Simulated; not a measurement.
# Magnetic state of hypothetical CsMnS2 from several starts

Aim: find out whether hypothetical CsMnS2 carries moments, and which collinear order costs least.

Program: an electronic-structure code. Level of theory: PBEsol with U = 4 eV on Mn d; plane-wave spin-polarised DFT, collinear, default PAW files, relaxation of atoms and cell. Results are calculated unless marked as measured.

**1. The structure**

The structure is tetragonal, space group I-4m2 (No. 119). Conventional cell: a = 4.189 Å, b = 4.189 Å, c = 14.641 Å, α = 90.00°, β = 90.00°, γ = 90.00°. Cs has 8 S at 3.71 Å nearest. Nearest to Mn lie 4 S at 2.53 Å. Nearest to S lie 2 Mn at 2.53 Å and 4 Cs at 3.71 Å. invented: RbMnSe2 (I-4m2) with S for Se, Cs for Rb. Farther neighbours and most contacts between anions are not listed.

**2. A first, coarse relaxation**

Cell and atoms are relaxed together, until forces and stress fall under their thresholds.

input.yaml reads:

```yaml
crystal:
  lattice:
    - [-2.094328, 2.094328, 7.320632]
    - [2.094328, -2.094328, 7.320632]
    - [2.094328, 2.094328, -7.320632]
  atoms:
    - { symbol: Cs, position: [0.0, 0.0, 0.0] }
    - { symbol: Mn, position: [0.25, 0.75, 0.5], spin: 4.5 }
    - { symbol: S, position: [0.652579, 0.652579, 0.0] }
    - { symbol: S, position: [0.347421, 0.347421, 0.0] }
magnetization:
  spin_polarized: true
kpoints:
  mp_grid: { grid: [6, 6, 6] }
hamiltonian:
  xc: pbesol
  hubbard: { sites: [{ species: Mn, l: d, u_eff: 4.0 }] }
scf:
  occupations: { method: fermi_dirac, width: 0.1 }
  lower_state_search: "off"
relax:
  adjacent_minimum: "off"
  f_tol: 0.05
  max_steps: 40
  cell: { stress_tol: 0.5 }
```

Started as:

```bash
> dft run input.yaml --threads 2 --pin off --max-ram 5120MiB --backend cpu --events-out ev --progress --plain --runs-dir out
```

Numbers of over 12 decimals in the logs are rounded to 6 here.

Log:

```text
basis.fft_grid_basis auto: the FFT boxes are laid along the combinations [[1, 0, 1], [0, 1, 1], [0, 0, 1]] of the cell's own vectors, 4.189, 4.189 and 7.897 Å long. The dense box has 30×30×54 points. Along the cell's own vectors, as sized, it would have 54×54×54, 3.24 times as many. Of the 8 symmetry operations that the crystal satisfies within crystal.symmetry.tolerance (time reversal apart; of a slab, those that ke [...]
Cs: projections on atomic orbitals take those of the free atom [Kr 4d10] 5s2 5p6 6s1, of charge +0.00 (hamiltonian.pseudopotentials.projection_atoms); the dataset's partial waves leave at most 8.5e-6 of an orbital's norm unspanned inside its sphere
Mn: projections on atomic orbitals take those of the free atom [Ne] 3s2 3p6 3d5 4s2, of charge +0.00 (hamiltonian.pseudopotentials.projection_atoms); the dataset's partial waves leave at most 9.0e-7 of an orbital's norm unspanned inside its sphere
S: projections on atomic orbitals take those of the free atom [Ne] 3s2 3p4, of charge +0.00 (hamiltonian.pseudopotentials.projection_atoms); the dataset's partial waves leave at most 1.6e-7 of an orbital's norm unspanned inside its sphere
Engine: dft, aarch64-unknown-linux-gnu
Pseudopotentials: kind: paw
Pseudopotential: Cs, paw, valence charge 9, recommended cutoff 420 eV (normal), Cs.paw
Pseudopotential: Mn, paw, valence charge 15, recommended cutoff 420 eV (normal), Mn.paw
Pseudopotential: S, paw, valence charge 6, recommended cutoff 420 eV (normal), S.paw
Functional definition: PBEsol
  exchange = pbesol_x
  correlation = pbesol_c
Crystal: 4 atoms, lattice volume = 128.439 Å³
Basis set: ecut = 420 eV, 2485 PW (Γ), FFT grids on a1+a3, a2+a3, a3, exchange–correlation on 60×60×108 points (8 copies of the dense FFT grid, shifted against one another)
Bands: 25, of which v1, the nominal top of the filled ones, is band 18 counted from 1 (17 counted from 0)
Symmetry: 8 space group operations
Space group: I-4m2 (ITA 119), of the structure as read, at distance tolerance 5.0e-5 Å
Magnetic group: BNS 119.315 (UNI 975), of the structure as read, at distance tolerance 5.0e-5 Å
k-points: 30 of 216 (time reversal used)
Non-local potential: Cs, projectors of the file, l = 0: 3, l = 1: 2, l = 2: 2, l = 3: 2
Non-local potential: Mn, projectors of the file, l = 0: 3, l = 1: 2, l = 2: 3, l = 3: 1
Non-local potential: S, projectors of the file, l = 0: 2, l = 1: 2, l = 2: 2
PAW form: soft (Blöchl's): semilocal exchange-correlation on the pseudo side does not see the compensation charge
PAW frozen core: Cs, regenerated for the run's functional, and the local potential with it (the file was generated under x = pbe(κ = 0.804, μ = 0.219515), c = pbe(β = 0.066725))
PAW frozen core: Mn, regenerated for the run's functional, and the local potential with it (the file was generated under x = pbe(κ = 0.804, μ = 0.219515), c = pbe(β = 0.066725))
PAW frozen core: S, regenerated for the run's functional, and the local potential with it (the file was generated under x = pbe(κ = 0.804, μ = 0.219515), c = pbe(β = 0.066725))
PAW one-centre angular grid: Cs, 194 points (default); XC on 64 Gauss nodes
PAW one-centre angular grid: Mn, 590 points (default); XC on 64 Gauss nodes
PAW one-centre angular grid: S, 110 points (default); XC on 64 Gauss nodes
Initial density: superposition of atomic densities (chi_scale 0.1, normalization cell, long waves kept (reshape's long-wave potential 0.08 eV rms))
Starting moments: Σ|m| = 4.5 μB on 1 of 4 sites
Initial wavefunctions: pseudopotential atomic-orbital guess
Functional: x = pbesol(κ = 0.804, μ = 0.123457), c = pbesol(β = 0.046)
SCF iter   1: F=—  HF=-11226.121791 eV  |F-HF|=—  |Δ(HF+E_count)|=         —  Δρ=2.27e-2 (↑2.27e-2 ↓1.46e-2)  dr2=2.99e0  dr2_m=2.31e-1  M=4.263 μB ∫|m|=5.220 μB  β_m=0.30  ethr=3.10e-3  ⟨swp⟩=6.7  Hψ=7114  notcnv=0
[...]
relax step   1: F+E_penalty+E_count = -11225.36485087 eV  Δ(F+E_penalty+E_count) = +0.000e0 eV  max|allowed force component| = 5.482e-1 eV/Å  Δτ_max = 0.0000 Å  P = -4.525 GPa  Ω = 128.439 Å³  (11 SCF iters, dr2 threshold 1.00e-7 eV, accepted)
[...]
relax step   2: F+E_penalty+E_count = -11225.67613707 eV  Δ(F+E_penalty+E_count) = -3.113e-1 eV  max|allowed force component| = 9.768e-2 eV/Å  Δτ_max = 0.0515 Å  P = -2.215 GPa  Ω = 116.164 Å³  energy of the carried Pulay correction = +7.033e-4 eV  (8 SCF iters, dr2 threshold 4.00e-7 eV, accepted)
[...]
relax step   4: F+E_penalty+E_count = -11225.74390631 eV  Δ(F+E_penalty+E_count) = -1.462e-2 eV  max|allowed force component| = 2.307e-2 eV/Å  Δτ_max = 0.0200 Å  P = -0.106 GPa  Ω = 107.596 Å³  energy of the carried Pulay correction = +1.238e-3 eV  (7 SCF iters, dr2 threshold 4.00e-7 eV, accepted)
[...]
relax step   5: F+E_penalty+E_count = -11225.74247442 eV  Δ(F+E_penalty+E_count) = +1.432e-3 eV  max|allowed force component| = 2.304e-2 eV/Å  Δτ_max = 0.0000 Å  P = -0.103 GPa  Ω = 107.596 Å³  stress off target by 1.90e-1 GPa  SCF on the basis re-selected at this cell (its energy is not comparable with the rows above)  (5 SCF iters)
basis re-selected at this cell: Δ(F+E_penalty+E_count) = +1.432e-3 eV, ΔP = +0.003 GPa vs the last step (what re-selecting the basis moved, of the pressure what is left beyond the Pulay correction that the steps carried, after the strain that the cell walked since its last selection, with what the two solves' SCF thresholds leave and, on support functions, any second-order correction that the steps lacked; it is no measure of the basis error at this ecutwfc). The dense FFT grid was sized anew with the basis: this SCF ran on 27×27×54 points, the steps before it on 30×30×54, so part of this shift can come from that change (see relax.cell in the input reference). [rest of the remark cut]
SCF converged after 5 iterations
Magnetization: 4.0017 μB (20.0008 up, 15.9992 down)
Absolute magnetization: 5.1897 μB (∫|ρ↑−ρ↓|, with the PAW one-centre terms)
Spin contamination: 0.6220 ħ² per cell (⟨S²⟩ above its minimum at these occupations)
Per-site moments (μB) at R_I (Å): [(0.000471625, 1.451263), (4.088536, 0.979579), (-0.216835, 0.979579), (-0.216835, 0.979579)]
Free energy (F): -11225.742474 eV
Harris-Foulkes:  -11225.742474 eV  (|F-HF|=4.84e-10)
Internal energy: -11225.669884 eV  (E = F + TS)
E sigma→0 (E₀):  -11225.706179 eV
Entropy (-TS):   -0.072590 eV (-18.148 meV/atom)
Fermi energy:    5.723805 eV
--- Per-component energies (eV) ---
  E_band       = -412.372855
  E_kinetic    = 652.750489
  E_local      = -3598.035132  (includes V_loc(G=0)·N_el)
  E_nonlocal   = 339.005911
  E_hartree    = 1489.353852
  E_xc         = -475.112671
  E_vxc        = -442.399230  (∫ρ·V_xc dr)
  E_hubbard    = 0.997196  (on-site DFT+U / exact-exchange correction)
  E_vhub       = -8.534152  (the Hubbard potential's part of the band-sum identity)
  E_paw        = -7425.848297  (= ΣΔE_a)
  E_vpaw       = -333.868572  (= ΣTr[D̂ρ^β])
  E_aug_tail   = -0.000008  (compensation charges beyond the density's cutoff)
  E_ewald      = -2209.218933
  E_core_change = 0.437709  (= ΣΔE_core)
  E_smearing   = -0.072590  (= −TS)
  E_closure    = -0.000000  (closes the sum)
  Σ components = -11225.742474   (vs F -11225.742474, Δ=0.00e0)
--- Forces (eV/Å), atoms counted from 1 ---
  atom   1  Cs    -0.00000000     0.00000000    -0.00000000
  atom   2  Mn    -0.00000000    -0.00000000     0.00000000
  atom   3  S      0.00000000     0.00000000    -0.02304447
  atom   4  S     -0.00000000     0.00000000     0.02304447
  max |Σ_I F_I| component: 3.47e-18 eV/Å
--- Stress (GPa, compression-positive) ---
       -0.189810       0.000000      -0.000000
        0.000000      -0.189810       0.000000
        0.000000       0.000000       0.070503
  P = ⅓ Tr σ = -0.1030 GPa (-1.030 kbar)
Occupation matrices written to <dir>
--- Relaxed structure (4 steps of the walk, 4 accepted, 1 SCFs on fresh bases) ---
  F+E_penalty+E_count = -11225.74247442 eV   max|allowed force component| = 2.304e-2 eV/Å   (the final SCF, on the basis selected at the relaxed cell)
  cell:  # Å, volume = 107.5962 Å³
    - [-1.943218, 1.943218, 7.123509]
    - [1.943218, -1.943218, 7.123509]
    - [1.943218, 1.943218, -7.123509]
  atoms:
    - { symbol: Cs, position: [-3.554454333949872e-19, -3.5544543339498554e-19, 0] }
    - { symbol: Mn, position: [0.25, 0.75, 0.5] }
    - { symbol: S, position: [0.654189, 0.654189, -1.312075156030572e-17] }
    - { symbol: S, position: [0.345811, 0.345811, -6.6969807196527356e-18] }
```

Run time: 42 s. Hardware: 2 threads of Arm Neoverse V2, shared host; peak memory 0.52 GiB; 81 s of CPU time.

The steps of the relaxation:

```csv
step,energy less that of the first step (eV),largest force component (eV/Å),pressure (GPa),volume (Å³)
1,0.0000,0.5482,-4.53,128.44
2,-0.3113,0.0977,-2.21,116.16
3,-0.3644,0.0475,1.34,103.25
4,-0.3791,0.0231,-0.11,107.60
5*,-0.3776,0.0230,-0.10,107.60
```

Relaxation steps marked * repeat the geometry before them on a plane-wave basis chosen anew for their cell, so energy and pressure can jump there.

Forces are held to the 8 operations that the run works with; a distortion that breaks them can't arise in this run.

```csv
"conventional cell, symmetrised",before,after,change
a (Å),4.189,3.886,-7.2 %
b (Å),4.189,3.886,-7.2 %
c (Å),14.641,14.247,-2.7 %
volume (Å³/atom),32.11,26.90,-16.2 %
```

The atoms that moved most (Å, as changes of fractional coordinates times the final cell):

```csv
atom,dx,dy,dz,length
S3,0.000,0.000,0.023,0.023
S4,0.000,0.000,-0.023,0.023
```

The relaxed structure:

```cif
data_structure
_symmetry_space_group_name_H-M 'P 1'
_symmetry_Int_Tables_number 1
_cell_length_a 7.6352
_cell_length_b 7.6352
_cell_length_c 7.6352
_cell_angle_alpha 150.511
_cell_angle_beta 150.511
_cell_angle_gamma 42.191
_cell_volume 107.60
loop_
_atom_site_label
_atom_site_type_symbol
_atom_site_fract_x
_atom_site_fract_y
_atom_site_fract_z
_atom_site_occupancy
Cs1 Cs 0.00000 0.00000 0.00000 1
Mn2 Mn 0.25000 0.75000 0.50000 1
S3 S 0.65419 0.65419 0.00000 1
S4 S 0.34581 0.34581 0.00000 1
```

The relaxation ends with a largest force component of 0.023 eV/Å and a pressure of -0.10 GPa.

**3. Relaxing the structure**

This relaxation starts from the cell in which the run before ended, with a plane-wave basis chosen for that cell.

input.yaml, the sections that differ from step 2:

```yaml
crystal:
  lattice:
    - [-1.94321772, 1.94321772, 7.12350892]
    - [1.94321772, -1.94321772, 7.12350892]
    - [1.94321772, 1.94321772, -7.12350892]
  atoms:
    - { symbol: Cs, position: [0.0, 0.0, 0.0] }
    - { symbol: Mn, position: [0.25, 0.75, 0.5], spin: 4.5 }
    - { symbol: S, position: [0.65418908, 0.65418908, 0.0] }
    - { symbol: S, position: [0.34581092, 0.34581092, 0.0] }
kpoints:
  mp_grid: { grid: [10, 10, 10] }
relax:
  adjacent_minimum: "off"
  f_tol: 0.01
  max_steps: 60
  cell: {}
# magnetization, hamiltonian, scf: as in step 2
```

Log:

```text
[...]
Crystal: 4 atoms, lattice volume = 107.596 Å³
Basis set: ecut = 420 eV, 2139 PW (Γ), FFT grids on a1+a3, a2+a3, a3, exchange–correlation on 54×54×108 points (8 copies of the dense FFT grid, shifted against one another)
Bands: 25, of which v1, the nominal top of the filled ones, is band 18 counted from 1 (17 counted from 0)
Symmetry: 8 space group operations
[...]
k-points: 102 of 1000 (time reversal used)
[...]
Starting moments: Σ|m| = 4.5 μB on 1 of 4 sites
[...]
SCF iter   1: F=—  HF=-11226.679987 eV  |F-HF|=—  |Δ(HF+E_count)|=         —  Δρ=1.85e-2 (↑1.85e-2 ↓1.51e-2)  dr2=3.74e0  dr2_m=1.03e-1  M=4.080 μB ∫|m|=5.045 μB  β_m=0.30  ethr=3.10e-3  ⟨swp⟩=6.5  Hψ=24341  notcnv=0
[...]
SCF iter  11: F=-11225.746050 eV  HF=-11225.746050 eV  |F-HF|=2.10e-8  |Δ(HF+E_count)|=   4.72e-8  Δρ=4.96e-6 (↑4.96e-6 ↓2.52e-6)  dr2=6.42e-8  dr2_m=2.59e-9  M=4.002 μB ∫|m|=5.194 μB  ethr=2.78e-10  ⟨swp⟩=2.8  Hψ=17473  notcnv=0
SCF 1 converged in 11 iterations: F = -11225.746050 eV  dr2 = 6.42e-8
[...]
relax step   1: F+E_penalty+E_count = -11225.74605034 eV  Δ(F+E_penalty+E_count) = +0.000e0 eV  max|allowed force component| = 1.436e-2 eV/Å  Δτ_max = 0.0000 Å  P = -0.102 GPa  Ω = 107.596 Å³  (11 SCF iters, dr2 threshold 1.00e-7 eV, accepted)
[...]
relax step   2: F+E_penalty+E_count = -11225.74667993 eV  Δ(F+E_penalty+E_count) = -6.296e-4 eV  max|allowed force component| = 7.210e-3 eV/Å  Δτ_max = 0.0037 Å  P = -0.032 GPa  Ω = 107.262 Å³  energy of the carried Pulay correction = +2.238e-5 eV  (7 SCF iters, dr2 threshold 8.26e-8 eV, accepted)
[...]
relax step   4: F+E_penalty+E_count = -11225.74730614 eV  Δ(F+E_penalty+E_count) = -3.265e-5 eV  max|allowed force component| = 1.508e-3 eV/Å  Δτ_max = 0.0003 Å  P = +0.022 GPa  Ω = 106.894 Å³  energy of the carried Pulay correction = +4.719e-5 eV  (5 SCF iters, dr2 threshold 1.54e-8 eV, accepted)
[...]
relax step   5: F+E_penalty+E_count = -11225.74726142 eV  Δ(F+E_penalty+E_count) = +4.471e-5 eV  max|allowed force component| = 1.503e-3 eV/Å  Δτ_max = 0.0000 Å  P = +0.022 GPa  Ω = 106.894 Å³  stress off target by 2.84e-2 GPa  SCF on the basis re-selected at this cell (its energy is not comparable with the rows above)  (7 SCF iters)
[...]
SCF converged after 7 iterations
Magnetization: 4.0021 μB (20.0010 up, 15.9990 down)
Absolute magnetization: 5.1907 μB (∫|ρ↑−ρ↓|, with the PAW one-centre terms)
[...]
Per-site moments (μB) at R_I (Å): [(0.000511381, 1.447348), (4.088624, 0.979443), (-0.217503, 0.979443), (-0.217503, 0.979443)]
Free energy (F): -11225.747261 eV
[...]
Internal energy: -11225.681751 eV  (E = F + TS)
E sigma→0 (E₀):  -11225.714506 eV
Entropy (-TS):   -0.065510 eV (-16.378 meV/atom)
Fermi energy:    5.783522 eV
[...]
--- Forces (eV/Å), atoms counted from 1 ---
  atom   1  Cs     0.00000000    -0.00000000    -0.00000000
  atom   2  Mn     0.00000000     0.00000000    -0.00000000
  atom   3  S     -0.00000000     0.00000000    -0.00150296
  atom   4  S     -0.00000000    -0.00000000     0.00150296
  max |Σ_I F_I| component: 4.23e-17 eV/Å
--- Stress (GPa, compression-positive) ---
        0.018672      -0.000000       0.000000
        0.000000       0.018672      -0.000000
        0.000000      -0.000000       0.028374
  P = ⅓ Tr σ = 0.0219 GPa (0.219 kbar)
Occupation matrices written to <dir>
--- Relaxed structure (4 steps of the walk, 4 accepted, 1 SCFs on fresh bases) ---
[...]
cell:  # Å, volume = 106.8937 Å³
    - [-1.928636, 1.928636, 7.184414]
    - [1.928636, -1.928636, 7.184414]
    - [1.928636, 1.928636, -7.184414]
  atoms:
    - { symbol: Cs, position: [0, 0, 0] }
    - { symbol: Mn, position: [0.25, 0.75, 0.500000] }
    - { symbol: S, position: [0.653612, 0.653612, 0] }
    - { symbol: S, position: [0.346388, 0.346388, 0] }
```

Run time: 1.9 min. Hardware: 2 threads; peak memory 0.78 GiB; 3.7 min of CPU time.

Step by step:

```csv
step,energy less that of the first step (eV),largest force component (eV/Å),pressure (GPa),volume (Å³)
1,0.0000,0.0144,-0.10,107.60
2,-0.0006,0.0072,-0.03,107.26
3,-0.0012,0.0006,0.05,106.83
4,-0.0013,0.0015,0.02,106.89
5*,-0.0012,0.0015,0.02,106.89
```

Relaxation steps marked * repeat the geometry before them on a plane-wave basis chosen anew for their cell, so energy and pressure can jump there.

The run keeps the 8 symmetry operations that it works with, so distortions that break them were not tested.

```csv
"conventional cell, symmetrised",before,after,change
a (Å),3.886,3.857,-0.8 %
b (Å),3.886,3.857,-0.8 %
c (Å),14.247,14.369,+0.9 %
volume (Å³/atom),26.90,26.72,-0.7 %
```

The relaxed structure:

```xyz
4
Lattice="-1.9286 1.9286 7.1844 1.9286 -1.9286 7.1844 1.9286 1.9286 -7.1844" Properties=species:S:1:pos:R:3 pbc="T T T"
Cs    0.0000    0.0000    0.0000
Mn    1.9286    0.0000    3.5922
S     0.0000    0.0000    9.3916
S     0.0000    0.0000    4.9772
```

The relaxation ends with a largest force component of 0.0015 eV/Å and a pressure of 0.02 GPa.

**4. Order 1, typed as ferro +**

A self-consistent run from these starting moments shows which magnetic state they lead to.

All moments start parallel, the simplest order.

input.yaml, the sections that differ from step 3:

```yaml
crystal:
  lattice:
    - [-1.92863639, 1.92863639, 7.18441448]
    - [1.92863639, -1.92863639, 7.18441448]
    - [1.92863639, 1.92863639, -7.18441448]
  atoms:
    - { symbol: Cs, position: [0.0, 0.0, 0.0] }
    - { symbol: Mn, position: [0.25, 0.75, 0.5], spin: 4.5 }
    - { symbol: S, position: [0.65361223, 0.65361223, 0.0] }
    - { symbol: S, position: [0.34638777, 0.34638777, 0.0] }
scf:
  occupations: { method: fermi_dirac, width: 0.1 }
checkpoint:
  write: ground.run
  compress: false
  write_wavefunctions: false
  write_every: 100000
# magnetization, kpoints, hamiltonian: as in step 3
# relax: removed
```

Log:

```text
[...]
Crystal: 4 atoms, lattice volume = 106.894 Å³
Basis set: ecut = 420 eV, 2125 PW (Γ), FFT grids on a1+a3, a2+a3, a3
Bands: 25, of which v1, the nominal top of the filled ones, is band 18 counted from 1 (17 counted from 0)
Symmetry: 8 space group operations
[...]
k-points: 102 of 1000 (time reversal used)
[...]
Starting moments: Σ|m| = 4.5 μB on 1 of 4 sites
[...]
SCF iter   1: F=—  HF=-11226.391160 eV  |F-HF|=—  |Δ(HF+E_count)|=         —  Δρ=1.74e-2 (↑1.73e-2 ↓1.74e-2)  dr2=3.98e0  dr2_m=1.11e-1  M=4.114 μB ∫|m|=4.990 μB  β_m=1.00  ethr=3.10e-3  ⟨swp⟩=6.6  Hψ=24459  notcnv=0
[...]
SCF iter  11: F=—  HF=-11225.747033 eV  |F-HF|=—  |Δ(HF+E_count)|=   2.45e-4  Δρ=2.14e-4 (↑1.47e-4 ↓2.14e-4)  dr2=1.30e-5  dr2_m=3.11e-5  M=4.002 μB ∫|m|=5.194 μB  β_m=0.30  ethr=1.01e-7  ⟨swp⟩=2.0  Hψ=7457  notcnv=0  defer=264
[...]
spin-set hold released at iteration 11 (site moments contracting): the magnetisation degrees of freedom join the quasi-Newton model from the next iteration; the mixer history was flushed
SCF iter  12: F=—  HF=-11225.747156 eV  |F-HF|=—  |Δ(HF+E_count)|=   1.23e-4  Δρ=1.69e-4 (↑1.34e-4 ↓1.69e-4)  dr2=6.95e-6  dr2_m=2.20e-5  M=4.002 μB ∫|m|=5.194 μB  β_m=0.65  ethr=3.61e-8  ⟨swp⟩=2.0  Hψ=7573  notcnv=0  defer=264
[...]
SCF iter  16: F=-11225.747285 eV  HF=-11225.747285 eV  |F-HF|=5.87e-8  |Δ(HF+E_count)|=   1.92e-8  Δρ=2.12e-6 (↑2.12e-6 ↓1.57e-6)  dr2=7.39e-8  dr2_m=9.54e-10  M=4.002 μB ∫|m|=5.191 μB  ethr=2.78e-10  ⟨swp⟩=2.0  Hψ=9411  notcnv=0
SCF 1 converged in 16 iterations: F = -11225.747285 eV  dr2 = 7.39e-8
[...]
SCF converged after 16 iterations
Magnetization: 4.0021 μB (20.0010 up, 15.9990 down)
Absolute magnetization: 5.1907 μB (∫|ρ↑−ρ↓|, with the PAW one-centre terms)
[...]
Per-site moments (μB) at R_I (Å): [(0.000509584, 1.447348), (4.088622, 0.979443), (-0.217504, 0.979443), (-0.217504, 0.979443)]
Free energy (F): -11225.747285 eV
[...]
Internal energy: -11225.681774 eV  (E = F + TS)
E sigma→0 (E₀):  -11225.714529 eV
Entropy (-TS):   -0.065511 eV (-16.378 meV/atom)
Fermi energy:    5.783448 eV
[...]
Occupation matrices written to <dir>
```

It took 34 s on 2 threads; peak memory 0.74 GiB.

Reading the cycles: dr2 is the Hartree energy of the density residual (eV), the measure of convergence; HF is the Harris–Foulkes estimate of the energy, which meets the free energy F at convergence.

Site moment by atom:

```csv
atom,site moment (μB)
Cs1,0.00
Mn2,4.09
S3,-0.22
S4,-0.22
```

The run ends ferromagnetic, with moments up to 4.09 μB.

(Continued in part 2 of 2.)

[Logs and program files are shortened in this print: banners, set-up blocks, solver, clock and traceback lines can be left out without a mark of their own.]

[Logs are printed without paths, hosts, clocks, repeated set-up lines and the standing remarks that a program may print on its own settings, such as how far it seeks lower states.]

[Hosts, paths, dates, database ids (printed as entryN), source tags and the programs' standing remarks are cut or masked in the printed files.]

[Where a cell is said to come from a database of computed structures, the database is the Materials Project.]
